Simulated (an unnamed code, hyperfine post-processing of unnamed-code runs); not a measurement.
# Fermi-contact shifts in LiFeP2O7, part 2 of 2

How far does Fe shift the 7Li, 31P and 17O resonances of LiFeP2O7 at 298 K?

DFT, PBEsol+U, plane-wave PAW, default files, collinear spin, scalar-relativistic.

So far. Step 2 (All moments parallel): Spin density in the bc plane at fractional x = 0.265, with atoms of Fe and P and O and Li within 0.2 Å of it.

### 3. Spin flips

Above the ordering point the moments are not free: their couplings set the Weiss constant, which scales every shift. Reversing one ion measures these couplings, and shows at once how much of each shift that ion sends.

Contents of input.yaml:

```yaml
crystal:
  lattice:
    - [5.089395, 0.0, 0.0]
    - [0.313659, 6.784268, 0.0]
    - [0.39943, 3.011585, 7.72211]
  atoms:
    - { symbol: Fe, position: [0.2411170293, 0.2296485976, 0.7280929629], spin: -3.9 }
    - { symbol: Fe, position: [0.7559640054, 0.7914070882, 0.2697368861], spin: 3.9 }
    - { symbol: P, position: [0.7631361772, 0.8931319491, 0.8300163974] }
    - { symbol: P, position: [0.2374609844, 0.1112541602, 0.1733644618] }
    - { symbol: P, position: [0.7190163832, 0.5475853818, 0.6868848218] }
    - { symbol: P, position: [0.2817688728, 0.4567735236, 0.3065413734] }
    - { symbol: O, position: [0.4376428579, 0.4797612992, 0.6856427389] }
    - { symbol: O, position: [0.7106340022, 0.6635059186, 0.825212978] }
    - { symbol: O, position: [0.6776920065, 0.8562749179, 0.0179784818] }
    - { symbol: O, position: [0.5850488978, 0.0555111199, 0.6977462415] }
    - { symbol: O, position: [0.9572795673, 0.0603173603, 0.2504959209] }
    - { symbol: O, position: [0.4455258025, 0.9655056715, 0.2894129924] }
    - { symbol: O, position: [0.8143443351, 0.7101032813, 0.5151174825] }
    - { symbol: O, position: [0.265348624, 0.1172373973, 0.9883859749] }
    - { symbol: O, position: [0.5682588549, 0.5002497552, 0.3262202108] }
    - { symbol: O, position: [0.153833667, 0.2985144106, 0.4714375821] }
    - { symbol: O, position: [0.05604999, 0.9369448548, 0.7890709283] }
    - { symbol: O, position: [0.1141348398, 0.6594091092, 0.2210755656] }
    - { symbol: O, position: [0.9065790182, 0.3585545009, 0.7601689886] }
    - { symbol: O, position: [0.2879589325, 0.3486657955, 0.1613825072] }
    - { symbol: Li, position: [0.8032186688, 0.167972537, 0.4426969476] }
    - { symbol: Li, position: [0.2742864831, 0.8246443704, 0.9971025554] }
magnetization:
  spin_polarized: true
kpoints:
  mp_grid: { grid: [5, 4, 3] }
scf:
  lower_state_search: "off"
  occupations: { method: fermi_dirac, width: 0.02 }
hamiltonian:
  xc: pbesol
  hubbard: [{ species: Fe, l: d, u_eff: 4 }]
output:
  efg:
    contact_densities: true
    quadrupole_moments_barn: { O: -0.02558, Li: -0.0401 }
  forces: false
```

Command:

```sh
$ dft run input.yaml --threads 4 --pin off --max-ram 16384MiB --backend cpu --events-out ev --progress --plain --runs-dir out
```

Log:

```text
[a pick of lines, long numbers rounded; other set-up, energy and force rows are left out]
[...]
atom   1  Fe V_zz =    +2.526286   η = 0.8736   by run symmetry: allowed
[...]
atom   2  Fe V_zz =    +3.759670   η = 0.5959   by run symmetry: allowed
[...]
atom   3  P  V_zz =    +4.428784   η = 0.2304   by run symmetry: allowed
[...]
atom   4  P  V_zz =    +4.722066   η = 0.2457   by run symmetry: allowed
[...]
atom   5  P  V_zz =    +4.562764   η = 0.0515   by run symmetry: allowed
[...]
atom   6  P  V_zz =    +4.727928   η = 0.2019   by run symmetry: allowed
[...]
atom   7  O  V_zz =    +9.718619   η = 0.1238   by run symmetry: allowed   C_q = -6.0112 MHz
[...]
atom   8  O  V_zz =   +13.574242   η = 0.2908   by run symmetry: allowed   C_q = -8.3960 MHz
[...]
atom   9  O  V_zz =   +10.136810   η = 0.4000   by run symmetry: allowed   C_q = -6.2698 MHz
[...]
atom  12  O  V_zz =    +9.540659   η = 0.2677   by run symmetry: allowed   C_q = -5.9011 MHz
[...]
atom  13  O  V_zz =    +9.291288   η = 0.2314   by run symmetry: allowed   C_q = -5.7469 MHz
[...]
atom  14  O  V_zz =   +10.597528   η = 0.3191   by run symmetry: allowed   C_q = -6.5548 MHz
[...]
atom  15  O  V_zz =    +9.053919   η = 0.5567   by run symmetry: allowed   C_q = -5.6000 MHz
[...]
atom  16  O  V_zz =    +9.006602   η = 0.4623   by run symmetry: allowed   C_q = -5.5708 MHz
[...]
atom  17  O  V_zz =    +8.980356   η = 0.2557   by run symmetry: allowed   C_q = -5.5545 MHz
[...]
atom  18  O  V_zz =    +9.663744   η = 0.4561   by run symmetry: allowed   C_q = -5.9772 MHz
[...]
atom  19  O  V_zz =    +9.801676   η = 0.1441   by run symmetry: allowed   C_q = -6.0625 MHz
[...]
atom  20  O  V_zz =   +13.150710   η = 0.4609   by run symmetry: allowed   C_q = -8.1340 MHz
[...]
atom  21  Li V_zz =    -0.124480   η = 0.9154   by run symmetry: allowed   C_q = +0.1207 MHz
[...]
atom  22  Li V_zz =    +0.122471   η = 0.5156   by run symmetry: allowed   C_q = -0.1187 MHz
[...]
Occupation matrices written to <dir>
```

The job ended after 98 s (4 threads of Intel Xeon Platinum 8259CL at 2.50GHz (Skylake/Cascade Lake), shared host; peak memory 1.9 GiB).

The parallel state has -20122.2456 eV at zero smearing. Each flip reverses one ion with all its periodic images. It gives an energy and, by half the change of the contact field, the share of that set of ions in each shift at 298 K (ppm; atoms of one site can get unlike shares):

| atom reversed | energy (eV) | change (meV) | Li(1) | Li(2) | P(1) | P(2) | P(3) | P(4) | O(1) |
| --- | --- | --- | --- | --- | --- | --- | --- | --- | --- |
| Fe1 | -20122.2568 | -11.2 | 133 | 109 | 6960 | 8390 | 17400 | 3300 | 34900 |
| Fe2 | -20122.2568 | -11.2 | 162 | 107 | 7700 | 9380 | 6910 | 8290 | 257 |

In mean-field theory Θ = ΔE (S + 1) / (6 S k_B), as a plain mean over the flips, not weighted by how often each ion occurs: Θ = -30 K. Couplings between an ion and its own images are missing, and in this cell images lie no farther than 1.2 times the shortest distance between magnetic ions, so couplings that may matter are lost and this Θ is not relied on. Θ = 0 is used for the shifts.

### 4. Cost against result

Spin transfer to the ligands hangs on how far the functional delocalises the open shell, so other levels show how much the fields depend on it.

Contact fields (T) with all moments parallel; times on 4 threads of Intel Xeon Platinum 8259CL at 2.50GHz (Skylake/Cascade Lake), shared host. Each level takes the cutoff that its files ask for.

| level | moment (μB) | time | Li(1) | Li(2) | P(1) | P(2) | P(3) | P(4) |
| --- | --- | --- | --- | --- | --- | --- | --- | --- |
| PBEsol +U Fe 4 eV | 10.00 | 2.1 min | 0.0560 | 0.0411 | 2.79 | 3.38 | 4.62 | 2.20 |
| r2SCAN +U Fe 2 eV | 10.00 | 3 min | 0.0424 | 0.0240 | 2.72 | 3.33 | 4.58 | 2.10 |
| PBEsol +U Fe 3 eV | 10.00 | 79 s | 0.0588 | 0.0433 | 2.90 | 3.49 | 4.79 | 2.29 |

### 5. Shifts at temperature

The shift is δ = B · g μB (S + 1) / (3 k_B (T − Θ)) with g = 2; at 298 K and Θ = 0 K one tesla gives 5260 ppm. The anisotropy is a sum over point dipoles on the Fe ions, scaled alike; on atoms bound to Fe, spin in their own p shell adds an anisotropy that this leaves out.

| site | nucleus | δ_iso (ppm) | with the calculated Θ | reduced anisotropy (ppm) | asymmetry |
| --- | --- | --- | --- | --- | --- |
| Li(1) | 7Li | 295 | 268 | 1380 | 0.39 |
| Li(2) | 7Li | 216 | 196 | 1420 | 0.72 |
| P(1) | 31P | 14700 | 13300 | -331 | 0.59 |
| P(2) | 31P | 17800 | 16100 | 446 | 0.96 |
| P(3) | 31P | 24300 | 22100 | -625 | 0.20 |
| P(4) | 31P | 11600 | 10500 | -402 | 0.48 |
| O(1) | 17O | 35200 | 31900 | 6570 | 0.02 |
| O(2) | 17O | 6430 | 5840 | 849 | 0.23 |
| O(3) | 17O | 32400 | 29400 | 5800 | 0.11 |
| O(4) | 17O | 23800 | 21600 | 4730 | 0.11 |
| O(5) | 17O | 24400 | 22200 | 4930 | 0.07 |
| O(6) | 17O | 32500 | 29500 | 6100 | 0.06 |
| O(7) | 17O | 32700 | 29600 | 6140 | 0.04 |
| O(8) | 17O | 37700 | 34300 | 5970 | 0.21 |
| O(9) | 17O | 25600 | 23300 | 4830 | 0.03 |
| O(10) | 17O | 25700 | 23400 | 4850 | 0.09 |
| O(11) | 17O | 21400 | 19500 | 4580 | 0.10 |
| O(12) | 17O | 27600 | 25100 | 5130 | 0.07 |
| O(13) | 17O | 38400 | 34900 | 6550 | 0.08 |
| O(14) | 17O | 3920 | 3560 | 865 | 0.27 |

The reduced anisotropy is δ_zz − δ_iso, with zz the principal value farthest from δ_iso. The Weiss constant adds its own doubt: exchange couplings from semilocal functionals with a U can miss even their sign, and a Θ lower by 100 K would lower every shift by 25 %.

7Li MAS at 11.7 T (193.6 MHz), 30 kHz, 298 K; contact and dipolar shift alone, no orbital or quadrupolar part; the isotropic lines and the strongest sidebands, 30 of 39 lines. NMR lines, with heights relative to the strongest:

| position (ppm) | label | intensity |
| --- | --- | --- |
| -868.4 | Li(2) -7 | 25 |
| -713.5 | Li(2) -6 | 43 |
| -635.0 | Li(1) -6 | 22 |
| -558.5 | Li(2) -5 | 56 |
| -480.0 | Li(1) -5 | 50 |
| -403.6 | Li(2) -4 | 44 |
| -325.1 | Li(1) -4 | 83 |
| -248.6 | Li(2) -3 | 53 |
| -170.1 | Li(1) -3 | 100 |
| -93.7 | Li(2) -2 | 71 |
| -15.2 | Li(1) -2 | 83 |
| 61.3 | Li(2) -1 | 78 |
| 139.8 | Li(1) -1 | 68 |
| 216.2 | Li(2) centre | 66 |
| 294.7 | Li(1) centre | 51 |
| 371.2 | Li(2) +1 | 44 |
| 449.7 | Li(1) +1 | 39 |
| 526.1 | Li(2) +2 | 44 |
| 604.6 | Li(1) +2 | 47 |
| 681.1 | Li(2) +3 | 40 |
| 759.6 | Li(1) +3 | 42 |
| 836.0 | Li(2) +4 | 33 |
| 914.5 | Li(1) +4 | 26 |
| 991.0 | Li(2) +5 | 34 |
| 1069.5 | Li(1) +5 | 41 |
| 1145.9 | Li(2) +6 | 43 |
| 1224.4 | Li(1) +6 | 41 |
| 1300.9 | Li(2) +7 | 35 |
| 1379.4 | Li(1) +7 | 33 |
| 1455.8 | Li(2) +8 | 22 |

31P MAS at 11.7 T (201.8 MHz), 30 kHz, 298 K; contact and dipolar shift alone, no orbital or quadrupolar part; the isotropic lines and the strongest sidebands, 30 of 32 lines. NMR lines, with heights relative to the strongest:

| position (ppm) | label | intensity |
| --- | --- | --- |
| 11144.3 | P(4) -3 | 5.5 |
| 11292.9 | P(4) -2 | 23 |
| 11441.5 | P(4) -1 | 36 |
| 11590.1 | P(4) centre | 73 |
| 11738.8 | P(4) +1 | 69 |
| 11887.4 | P(4) +2 | 13 |
| 12036.0 | P(4) +3 | 2.6 |
| 14208.7 | P(1) -3 | 2.8 |
| 14357.3 | P(1) -2 | 16 |
| 14506.0 | P(1) -1 | 38 |
| 14654.6 | P(1) centre | 100 |
| 14803.2 | P(1) +1 | 56 |
| 14951.9 | P(1) +2 | 9.2 |
| 17325.3 | P(2) -3 | 8.4 |
| 17473.9 | P(2) -2 | 24 |
| 17622.5 | P(2) -1 | 55 |
| 17771.1 | P(2) centre | 49 |
| 17919.8 | P(2) +1 | 52 |
| 18068.4 | P(2) +2 | 24 |
| 18217.0 | P(2) +3 | 8.8 |
| 18365.7 | P(2) +4 | 1.8 |
| 23570.3 | P(3) -5 | 2.0 |
| 23719.0 | P(3) -4 | 7.6 |
| 23867.6 | P(3) -3 | 16 |
| 24016.2 | P(3) -2 | 34 |
| 24164.9 | P(3) -1 | 13 |
| 24313.5 | P(3) centre | 34 |
| 24462.1 | P(3) +1 | 70 |
| 24610.8 | P(3) +2 | 38 |
| 24759.4 | P(3) +3 | 7.0 |

### 6. What came out

| Property | Result |
| --- | --- |
| spin of Fe | 2.50 |
| Weiss constant, mean field (rough, not used) | -30 K |
| 7Li contact shift at 298 K, Θ = 0 K | 295, 216 ppm |
| 31P contact shift at 298 K, Θ = 0 K | 14700, 17800, 24300, 11600 ppm |

At 298 K the Fe moments shift 7Li on Li(1) by 295 ppm, 7Li on Li(2) by 216 ppm, 31P on P(1) by 14700 ppm, 31P on P(2) by 17800 ppm, 31P on P(3) by 24300 ppm and 31P on P(4) by 11600 ppm, scaled with a pure Curie law. No measured Weiss constant is at hand, and the one from single flips is too rough to scale with, so the shifts are given for a pure Curie law; each 30 K of Θ would move them by about 10 %. The flip reverses only 3 of the 5 nearest couplings; if all are alike and farther ones are small, Θ would be near -50 K, and at 298 K every shift would be 0.86 times the value at Θ = 0. The calculated Θ of -30 K would multiply them by 0.91. Over the levels shown that keep the moment, the field at Li(1) runs from 0.0424 T (r2SCAN +U Fe 2 eV) to 0.0588 T (PBEsol +U Fe 3 eV). All this holds only well above the ordering temperature and the strongest exchange, neither of which is computed. The orbital (chemical) shift and the pseudocontact shift from g anisotropy are not included. For anions bound to the magnetic ion the point-dipole anisotropy lacks the spin in their own p orbitals, and their lines are broad and relax fast. On O(2) and O(14) total and valence fields differ by over a quarter of the total (by up to 0.41 times the total); that core part hangs on the functional and on the program's treatment of the cores, and where it exceeds the total neither size nor sign of the shift is settled. The dipole sum is for a spherical crystallite; bulk susceptibility, which broadens real lines, and quadrupolar couplings are left out.

[Logs are printed without paths, hosts, clocks, repeated set-up lines and the standing remarks that a program may print on its own settings, such as how far it seeks lower states.]

[Hosts, paths, dates, database ids (printed as entryN), source tags and the programs' standing remarks are cut or masked in the printed files.]
